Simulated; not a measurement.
# Surface energy and bulk-layer energy of Ag(100) from a straight line through slab energies

The surface energy of silver enters estimates of crystal shape, of wetting and of the driving force for sintering silver contacts. A calculation obtains it as a difference of under one electronvolt between total energies of tens of thousands. The bulk energy subtracted must therefore suit the slabs very closely. We take it from the slabs themselves, use it to predict a thicker slab, and then see what a separately computed bulk energy does to the result.

## The energy of a slab as a function of thickness

Take a slab of N layers, cut from fcc silver without relaxation, with one atom a layer in the surface cell of area A. Its two faces are alike. The one physical approximation is that, beyond some thickness N₀, the faces no longer feel each other. A further layer inserted in the middle then has bulk surroundings and adds the energy ε of a bulk atom:

E(N + 1) − E(N) = ε, for N ≥ N₀

Summing these equal steps from N₀ to N gives

E(N) = E(N₀) + (N − N₀)ε

The surface energy γ is the excess over N bulk atoms, divided by the area of both faces:

2Aγ = E(N) − Nε = E(N₀) − N₀ε

The excess does not depend on N, so the slab energy is a straight line:

E(N) = 2Aγ + Nε

To keep the significant digits we take off a round multiple of an energy ε₀ close to ε:

y(N) = E(N) − Nε₀ = 2Aγ + sN, with s = ε − ε₀

## The least-squares line

For slabs Nᵢ with values yᵢ, we choose the intercept c = 2Aγ and the slope s to minimise

Q = Σ(yᵢ − c − sNᵢ)²

Setting ∂Q/∂c = 0 gives Σ(yᵢ − c − sNᵢ) = 0, and with the means N̄ and ȳ

c = ȳ − N̄s

Setting ∂Q/∂s = 0 and inserting this c gives

Σ Nᵢ[(yᵢ − ȳ) − s(Nᵢ − N̄)] = 0

The brackets sum to zero, so the factor Nᵢ may be replaced by Nᵢ − N̄. Hence

s = Σ(Nᵢ − N̄)(yᵢ − ȳ) / S_NN, with S_NN = Σ(Nᵢ − N̄)²

## An outside bulk energy

If a bulk energy ε′ from another run is subtracted instead, the estimate becomes

γ′(N) = [E(N) − Nε′]/2A = γ + N(ε − ε′)/2A

Its error grows in proportion to the thickness. Thicker slabs, which ought to improve the result, make it worse.

## The numbers for silver

| quantity | symbol | value | unit | origin |
| --- | --- | --- | --- | --- |
| total energy of the slab of 5 layers, one atom a layer | E_5 | −37951.8772 | eV | computed [1] |
| total energy of the slab of 8 layers, one atom a layer | E_8 | −60723.5079 | eV | computed [1] |
| total energy of the slab of 10 layers, one atom a layer | E_10 | −75904.5955 | eV | computed [1] |
| area of the surface cell | A | 8.364 | Å² | from the cell, at the measured lattice constant |
| round value near the energy a layer, taken off to keep the numbers small | ε_0 | −7590.54 | eV | chosen origin |
| energy an atom of bulk Ag, separate run at its relaxed volume | ε' | −7590.5548 | eV | computed [2] |

[1] Computed: unnamed code, plane-wave DFT, PBE, built-in PAW.

[2] Computed: unnamed code, plane-wave PAW DFT, PBE; relaxation of a reference phase for chemical potentials.

Constants: 16.0218 J/m² per eV/Å².

The reduced energies of the three slabs are

y₅ = −37951.8772 − 5 × (−7590.54) = 0.8228 eV

y₈ = −60723.5079 − 8 × (−7590.54) = 0.8121 eV

y₁₀ = −75904.5955 − 10 × (−7590.54) = 0.8045 eV

The means and the sum of squares are

N̄ = (5 + 8 + 10)/3 = 7.6667

ȳ = (0.8228 + 0.8121 + 0.8045)/3 = 0.81313 eV

S_NN = (5 − 7.6667)² + (8 − 7.6667)² + (10 − 7.6667)² = 12.667

For the slope, the first two products together give −0.02613 eV and the third gives −0.02014 eV:

s = [(5 − 7.6667)(0.8228 − 0.81313) + (8 − 7.6667)(0.8121 − 0.81313) + (10 − 7.6667)(0.8045 − 0.81313)]/12.667

s = (−0.02613 − 0.02014)/12.667 = −0.00365 eV

The energy of a bulk-like layer follows. Here and in y₁₃ below, a final 5 beyond the fourth decimal is dropped.

ε = −7590.54 − 0.00365 = −7590.5436 eV

The intercept is the energy of the two faces:

2Aγ = 0.81313 − 7.6667 × (−0.00365) = 0.8411 eV

With 1 eV/Å² = 16.0218 J/m², the surface energy is

γ = 0.8411/(2 × 8.364) × 16.0218 = 0.806 J/m²

For 13 layers the line predicts

y₁₃ = 0.8411 + 13 × (−0.00365) = 0.7936 eV

so that E(13) = 13ε₀ + 0.7936 eV.

Now we use the separate bulk energy. It lies below the slope by

ε − ε′ = −7590.5436 − (−7590.5548) eV = 11 meV

The slab of 10 layers then gives

γ′ = [−75904.5955 − 10 × (−7590.5548)]/(2 × 8.364) × 16.0218

γ′ = 0.9525/(2 × 8.364) × 16.0218 = 0.912 J/m²

and each added layer shifts this estimate by

dγ′/dN = 0.011/(2 × 8.364) × 16.0218 = 0.011 J/m²

Ten layers of this drift account for the excess of γ′ over γ.

| step | symbol | value | unit |
| --- | --- | --- | --- |
| energy of 5 layers less 5 ε₀ | y_5 | 0.8228 | eV |
| energy of 8 layers less 8 ε₀ | y_8 | 0.8121 | eV |
| energy of 10 layers less 10 ε₀ | y_10 | 0.8045 | eV |
| mean number of layers | N̄ | 7.6667 | – |
| mean of y | ȳ | 0.81313 | eV |
| sum of squared deviations of N | S_NN | 12.667 | – |
| slope of y against N | s | −0.00365 | eV |
| energy of a bulk-like layer | ε | −7590.5436 | eV |
| intercept: energy of the two faces | 2Aγ | 0.8411 | eV |
| surface energy | γ | 0.806 | J/m² |
| predicted energy of 13 layers less 13 ε₀ | y_13 | 0.7936 | eV |
| slope less separate bulk energy | ε- ε' | 11 | meV |
| estimate from the slab of 10 layers with the separate bulk energy | γ' | 0.912 | J/m² |
| drift of that estimate an added layer | dγ'/dN | 0.011 | J/m² |

## How far the line can be trusted

| quantity | by hand | reference | unit | hand value less reference |
| --- | --- | --- | --- | --- |
| energy of the 13-layer slab less 13 ε₀ | 0.7936 | 0.7876 (a) | eV | +0.0060 |
| surface energy | 0.806 | 0.825 (b) | J/m² | −0.019 (−2.3 %) |

(a) Full calculation, as in [1].

(b) Full calculation at the same level: line through the slabs of 10 and 13 layers.

Both references are computed at the same level as the slabs, so they test the straight line and the numerical noise. The size of that noise shows in the other members of the series.

Slab energies: the other members of the series, which the estimate doesn't use (computed: unnamed code, plane-wave DFT, PBE, built-in PAW):

| layers | E − Nε₀ (eV) |
| --- | --- |
| 1 | 0.7893 |
| 2 | 0.8638 |
| 3 | 0.8544 |
| 4 | 0.8331 |
| 6 | 0.8224 |

The slabs of one to three layers miss the line by some 0.02 to 0.05 eV: their faces still feel each other. From four or five layers on, the line holds to within several meV. The three fitted slabs lie on it to a few tenths of a meV, but this flatters the fit, since the slab of 6 layers stands about 3 meV above it. Quantum-size oscillations and a fixed k mesh produce a wobble of this kind.

Extrapolation enlarges the wobble. By the formulas above, a change in y₁₀ enters the prediction for 13 layers with the factor

1/3 + (13 − N̄)(10 − N̄)/S_NN ≈ 1.3

A shift of 3 meV in that one slab moves the prediction by about 4 meV, and the 13-layer slab has a wobble of its own. The difference of 6 meV is therefore of the size that the wobble allows.

The comparison of surface energies is largely the same difference seen again. The reference line through 10 and 13 layers has the intercept

c = y₁₀ − 10(y₁₃ − y₁₀)/3

so an error in y₁₃ enters it more than threefold. The slab of 10 layers lies almost on our line, and the 6 meV at 13 layers become about 0.02 eV in the intercept, which is the whole difference in γ. This reference, from two thick slabs close together, is no firmer than the estimate it checks.

The gap of 11 meV to the separate bulk energy is not wobble. Even the steeper slope between 10 and 13 layers leaves about 9 meV of it. The slabs have the measured lattice constant, whereas the bulk run was relaxed with PBE and ended with a lattice about 1.4 per cent larger. Compressing a metal of ordinary stiffness by that much costs roughly ten meV an atom. Strain thus has the right sign and size to be the main cause, with the different k mesh and smearing as smaller contributions; this is argued from magnitudes.

The higher γ′ may look like an improvement, because PBE puts the surface energies of noble metals too low by a fifth or more. It is an error of bookkeeping that happens to point the other way, and it goes on growing with every layer. The value from the line is the consistent PBE result for the unrelaxed face; relaxation would lower it slightly.

Wall times in the study that this comes from, which may hold more runs than are used here (PBE, Ag, cutoff 420 eV), on shared hosts:

| run | atoms | k-mesh | hardware | wall time |
| --- | --- | --- | --- | --- |
| cell relaxation | 1 | 16×16×16 | 1 thread of Intel Xeon at 2.80GHz (Skylake/Cascade Lake) | 13 s |
| SCF | 1 | 14×14×1 | 2 threads of Arm Neoverse N1 | 10 s |
| SCF | 2 | 14×14×1 | 2 threads of Arm Neoverse N1 | 17 s |
| SCF | 3 | 14×14×1 | 2 threads of Arm Neoverse N1 | 29 s |
| SCF | 4 | 14×14×1 | 2 threads of Arm Neoverse N1 | 43 s |
| SCF | 5 | 14×14×1 | 2 threads of Arm Neoverse N1 | 54 s |
| SCF | 6 | 14×14×1 | 2 threads of Arm Neoverse N1 | 73 s |
| SCF | 8 | 14×14×1 | 2 threads of Arm Neoverse N1 | 2.1 min |
| SCF | 10 | 14×14×1 | 2 threads of Arm Neoverse N1 | 3.4 min |
| SCF | 13 | 14×14×1 | 2 threads of Arm Neoverse N1 | 5.9 min |

[Starting structures of one or more of these runs were taken from the Crystallography Open Database.]
